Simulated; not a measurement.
# Polarisability and absorbance of two-dimensional SrH2O2 (model structure), part 2 of 3

Aim: how much light one layer of SrH2O2 (model structure) absorbs, and at which energies. The structure is a model built here, which may or may not match a known phase.

DFT, PBE, plane-wave PAW, default files, scalar-relativistic, independent-particle optical response without local fields.

So far: Set-up; Relaxation.

### 3. Ground state and bands

The self-consistent density comes first; it also tells whether there is a gap, which decides the occupations and the need for a Drude term.

This step: DFT, PBE, plane-wave PAW, default files, scalar-relativistic, ground state.

The cell differs from the one that the last finished run ended in (c 32.465 → 19.300 Å).

Input file input.yaml:

```yaml
crystal:
  lattice:
    - [3.9118354092, -0.0253062098, 0.0]
    - [1.9789580308, 3.3744365137, 0.0]
    - [0.0, 0.0, 19.3]
  atoms:
    - { symbol: Sr, position: [0.2950910028, 0.3663323572, 0.5] }
    - { symbol: O, position: [-0.0382369743, 0.0330451949, 0.561260097] }
    - { symbol: O, position: [0.6283781651, 0.6996603343, 0.438739903] }
    - { symbol: H, position: [0.9617930778, 0.0330507313, 0.6114071465] }
    - { symbol: H, position: [0.6283726287, 0.6996302822, 0.3885928535] }
kpoints:
  mp_grid: { grid: [8, 8, 1] }
  band_path:
    path:
      - [0.0, 0.0, 0.0]
      - [0.33326923, -0.33326923, 0.0]
      - [0.66673077, 0.33326923, 0.0]
      - [0.5, 0.5, 0.0]
      - [0.0, 0.0, 0.0]
    npoints: 15
scf:
  occupations: { method: fermi_dirac, width: 0.05 }
  n_extra_bands: 9
hamiltonian:
  xc: pbe
  pseudopotentials: { kind: paw }
output:
  forces: true
  stress: true
  populations: true
  write_bands: true
```

The run is started by

```sh
$ dft run input.yaml --threads 4 --pin off --max-ram 8192MiB --backend cpu --events-out ev --progress --plain --runs-dir out
```

Numbers of over 12 decimals in the logs are rounded to 6 here.

What it wrote:

```text
[...]
Crystal: 5 atoms, lattice volume = 255.731 Å³
Basis set: ecut = 420 eV, 5033 PW (Γ), exchange–correlation on 54×54×270 points (8 copies of the dense FFT grid, shifted against one another)
Bands: 21, of which v1, the nominal top of the filled ones, is band 12 counted from 1 (11 counted from 0)
Symmetry: 2 space group operations
[...]
k-points: 21 of 64 (time reversal used)
[...]
SCF iter   1: F=—  HF=-4714.987356 eV  |F-HF|=—  |Δ(HF+E_count)|=         —  Δρ=1.71e-3  dr2=5.88e-3  ethr=1.77e-3  ⟨swp⟩=9.1  Hψ=3362  notcnv=0  defer=10
[...]
SCF iter   7: F=-4714.988872 eV  HF=-4714.988872 eV  |F-HF|=9.11e-9  |Δ(HF+E_count)|=   1.01e-7  Δρ=1.27e-6  dr2=2.61e-9  ethr=4.17e-10  ⟨swp⟩=12.9  Hψ=2759  notcnv=0
SCF 1 converged in 7 iterations: F = -4714.988872 eV  dr2 = 2.61e-9
[...]
NSCF: frozen V_eff on 61 k-points
SCF converged after 7 iterations
Free energy (F): -4714.988872 eV
[...]
Internal energy: -4714.988872 eV  (E = F + TS)
E sigma→0 (E₀):  -4714.988872 eV
Fermi energy:    -1.142891 eV
[...]
--- Forces (eV/Å), atoms counted from 1 ---
  atom   1  Sr    -0.00015113     0.00026581    -0.00000000
  atom   2  O      0.00030079    -0.00001133     0.00475805
  atom   3  O     -0.00014410    -0.00026427    -0.00475805
  atom   4  H     -0.00003171    -0.00001147    -0.00311031
  atom   5  H      0.00002608     0.00002139     0.00311031
  max |Σ_I F_I| component: 1.27e-7 eV/Å
--- Stress (GPa, compression-positive) ---
        0.006028      -0.002407       0.000251
       -0.002407       0.008893       0.000143
        0.000251       0.000143      -0.002620
  P = ⅓ Tr σ = 0.0041 GPa (0.041 kbar)
--- Band table (eV; the first three rows and the last of 21) ---
  k-point 0: bands = [... 8 lower, -3.9411, -3.9404, -3.0466, -3.0459, 0.6691, 1.1228, 2.1073, 2.9790, ... 5 higher]
  k-point 1: bands = [... 8 lower, -3.8916, -3.8441, -3.2502, -3.0854, 0.9430, 1.2936, 2.3247, 3.1627, ... 5 higher]
  k-point 2: bands = [... 8 lower, -3.7807, -3.6780, -3.6518, -3.1689, 1.6293, 1.8260, 2.9561, 3.7137, ... 5 higher]
  k-point 20: bands = [... 8 lower, -4.1969, -3.6644, -3.4612, -3.2420, 3.4934, 3.6862, 3.7398, 3.9913, ... 5 higher]
--- Löwdin populations: 5 sites ---
  site symbol       q [e]
     0     Sr      8.2717
     1      O      7.0693
     2      O      7.0693
     3      H      0.6285
     4      H      0.6285
  spilling = 0.013862 (of n_electrons = 24.000000)
```

Wall time 3 s (4 threads of Intel Xeon 6975P-C (Granite Rapids), shared host); peak memory 0.63 GiB.

The column dr2 measures how far the density is from self-consistency, as an energy; F and HF (Harris–Foulkes) agree once it is small.

Read-outs, printed or worked out from the files:

- free energy: -4714.9889 eV
- Fermi energy: -1.143 eV
- gap by band count: 3.715 eV
- electrons: 24
- symmetry operations: 2
- gap on the k-mesh: 3.715 eV
- gap on the path: 3.715 eV
- least direct gap on the path: 3.715 eV

There is a gap, 3.72 eV on the path, so no carriers' term is needed.

Electronic bands along the path, in eV, zero at the Fermi level; v1 is the highest filled band, c1 the lowest empty one:

| point | v4 | v3 | v2 | v1 | c1 | c2 | c3 | c4 |
| --- | --- | --- | --- | --- | --- | --- | --- | --- |
| Γ | -2.80 | -2.80 | -1.90 | -1.90 | 1.81 | 2.27 | 3.25 | 4.12 |
| 0.53 of the way | -2.74 | -2.51 | -2.41 | -2.16 | 3.19 | 3.34 | 4.52 | 5.20 |
| X | -2.80 | -2.62 | -2.62 | -2.05 | 5.24 | 5.31 | 5.32 | 5.98 |
| 0.47 of the way | -3.05 | -2.53 | -2.31 | -2.10 | 4.64 | 4.83 | 4.89 | 5.14 |
| A1 | -2.80 | -2.62 | -2.62 | -2.05 | 5.24 | 5.31 | 5.32 | 5.98 |
| 0.47 of the way | -2.95 | -2.63 | -2.33 | -2.14 | 4.94 | 5.01 | 5.12 | 5.35 |
| Y | -3.05 | -2.52 | -2.32 | -2.10 | 4.64 | 4.83 | 4.88 | 5.13 |
| 0.47 of the way | -2.62 | -2.59 | -2.48 | -2.04 | 2.88 | 3.07 | 4.21 | 4.95 |
| Γ | -2.80 | -2.80 | -1.90 | -1.90 | 1.81 | 2.27 | 3.25 | 4.12 |

### 4. Spectrum

With the density converged, the vertical transitions are summed over the zone.

This step: DFT, PBE, plane-wave PAW, default files, scalar-relativistic, independent-particle optical response without local fields.

input.yaml, the sections that differ from step 3:

```yaml
kpoints:
  mp_grid: { grid: [8, 8, 1] }
scf:
  occupations: { method: fixed }
output:
  optics:
    e_range: [0, 15]
    de: 0.05
    sigma: 0.15
    nscf_kmesh: { grid: [12, 12, 1] }
    bands: { spectra_wanted_up_to: 15 }
# crystal, hamiltonian: as in step 3
```

What it wrote:

```text
[...]
Crystal: 5 atoms, lattice volume = 255.731 Å³
Basis set: ecut = 420 eV, 5033 PW (Γ)
Bands: 17, of which v1, the nominal top of the filled ones, is band 12 counted from 1 (11 counted from 0)
Symmetry: 2 space group operations
[...]
k-points: 21 of 64 (time reversal used)
[...]
SCF iter   1: F=—  HF=-4714.988432 eV  |F-HF|=—  |Δ(HF+E_count)|=         —  Δρ=1.67e-3  dr2=5.37e-3  ethr=1.77e-3  ⟨swp⟩=5.3  Hψ=1997  notcnv=0  defer=50
[...]
SCF iter  10: F=-4714.989031 eV  HF=-4714.989031 eV  |F-HF|=8.19e-12  |Δ(HF+E_count)|=  2.18e-11  Δρ=1.25e-8  dr2=3.25e-13  ethr=1.00e-12  ⟨swp⟩=12.6  Hψ=2265  notcnv=0
SCF 1 converged in 10 iterations: F = -4714.989031 eV  dr2 = 3.25e-13
[...]
output.optics: what the bands over the 61 summed would add to eps1, eps2 and the energy-loss function is held between a lower and an upper bound (8 Lanczos steps). eps1, eps2 and their loss function (loss_summed_bands) are given on every row as the summed bands alone make them. Along an axis, on a row where the two bounds hold the loss function to about 1 % of the greater of itself and 0.5 % of |1/eps|, its cell (loss_completed) is given, with the completed eps1 and eps2 that it is formed of (a cell that is left empty reads nan in the table and null in the record). The two bounds hold it so along every axis on all 301 rows up to 15.000 eV. [rest of the remark cut]
SCF converged after 10 iterations
Free energy (F): -4714.989031 eV
[...]
Internal energy: -4714.989031 eV  (E = F + TS)
E sigma→0 (E₀):  -4714.989031 eV
Fermi energy:    -3.045859 eV
[...]
--- Band table (eV; the first three rows and the last of 21) ---
  k-point 0: bands = [... 8 lower, -3.9410, -3.9403, -3.0465, -3.0459, 0.6697, 1.1238, 2.0684, 2.9600, ... 1 higher]
  k-point 1: bands = [... 8 lower, -3.8915, -3.8440, -3.2501, -3.0853, 0.9434, 1.2946, 2.2852, 3.1442, ... 1 higher]
  k-point 2: bands = [... 8 lower, -3.7807, -3.6779, -3.6517, -3.1688, 1.6298, 1.8269, 2.9161, 3.6976, ... 1 higher]
  k-point 20: bands = [... 8 lower, -4.1968, -3.6643, -3.4611, -3.2420, 3.4938, 3.6875, 3.7409, 3.9914, ... 1 higher]
```

Run time: 18 s. Hardware: 4 threads; peak memory 1.2 GiB.

This step gave:

| Property | Result |
| --- | --- |
| static polarisability along x | 0.6780 Å |
| onset (0.5 % absorbance, or the direct gap if higher) | 3.716 eV |
| strongest absorbance peak | 11.56 eV |
| peak absorbance | 10.01 % |
| least direct gap on the mesh | 3.716 eV |
| bands summed | 61 |
| spectra valid up to | 19.95 eV |
| program's estimate of the k-sum error in Im epsilon | 0.07 % |
| electrons in the f-sum | 13.89 |

The absorbance of the free sheet, E ∥ x or y by photon energy; read off at these points:

```
photon energy (eV)  absorbance of the free sheet, E ∥ x or y (%)
              3.00                                             0
              3.50                                        0.0215
              4.00                                         0.933
              4.50                                         0.711
              5.00                                         0.768
              5.50                                          1.14
              6.00                                         0.967
              6.50                                          1.53
              7.00                                          3.87
              7.15                                          4.38
              7.50                                          3.67
              7.90                                          4.75
              8.00                                          4.50
              8.50                                          3.50
              9.00                                          2.30
              9.50                                          3.35
             10.00                                          4.65
             10.50                                          4.67
             11.00                                          8.47
             11.50                                          9.93
             12.00                                          4.02
             12.50                                          2.82
             13.00                                          2.66
             13.50                                          2.97
             14.00                                          2.35
             14.50                                          2.59
             15.00                                          3.66
```

The Im polarisability per area, E ∥ x or y has structure finer than the step of the table below, so its rows give means over 0.25 eV, whole bins alone (the curve runs from 0 to 15 eV). Peaks (eV: height): 7.150: 1.01, 7.900: 0.991, 11.550: 1.52.

Im polarisability per area, E ∥ x or y against photon energy; means over each step:

```
photon energy (eV)  Im polarisability per area, E ∥ x or y (Å)
              3.25                                      5.8e-5
              3.50                                      0.0235
              3.75                                       0.259
              4.00                                       0.365
              4.25                                       0.301
              4.50                                       0.251
              4.75                                       0.215
              5.00                                       0.253
              5.25                                       0.358
              5.50                                       0.329
              5.75                                       0.286
              6.00                                       0.257
              6.25                                       0.256
              6.50                                       0.375
              6.75                                       0.543
              7.00                                       0.877
              7.25                                       0.966
              7.50                                       0.808
              7.75                                       0.830
              8.00                                       0.905
              8.25                                       0.682
              8.50                                       0.659
              8.75                                       0.545
              9.00                                       0.419
              9.25                                       0.465
              9.50                                       0.574
              9.75                                       0.689
             10.00                                       0.764
             10.25                                       0.697
             10.50                                       0.762
             10.75                                        1.08
             11.00                                        1.31
             11.25                                        1.37
             11.50                                        1.48
             11.75                                        1.25
             12.00                                       0.592
             12.25                                       0.405
             12.50                                       0.376
             12.75                                       0.400
             13.00                                       0.337
             13.25                                       0.346
             13.50                                       0.352
             13.75                                       0.310
             14.00                                       0.273
             14.25                                       0.259
             14.50                                       0.287
             14.75                                       0.354
```

The Re polarisability per area, E ∥ x or y by photon energy:

```
photon energy (eV)  Re polarisability per area, E ∥ x or y (Å)
               0.0                                       0.678
               0.5                                       0.680
               1.0                                       0.688
               1.5                                       0.701
               2.0                                       0.723
               2.5                                       0.756
               3.0                                       0.813
               3.5                                       0.973
               4.0                                       0.841
               4.5                                       0.759
               5.0                                       0.889
               5.5                                       0.767
               6.0                                       0.832
               6.5                                        1.08
               7.0                                        1.11
               7.5                                       0.585
               8.0                                       0.366
               8.5                                       0.383
               9.0                                       0.428
               9.5                                       0.638
              10.0                                       0.579
              10.5                                       0.761
              11.0                                       0.581
              11.5                                     -0.0477
              12.0                                      -0.698
              12.5                                      -0.222
              13.0                                      -0.141
              13.5                                     -0.0819
              14.0                                     -0.0249
              14.5                                       0.103
              15.0                                      0.0871
```

(Continued in part 3 of 3.)

[Logs are printed without paths, hosts, clocks, repeated set-up lines and the standing remarks that a program may print on its own settings, such as how far it seeks lower states.]

[Hosts, paths, dates, database ids (printed as entryN), source tags and the programs' standing remarks are cut or masked in the printed files.]
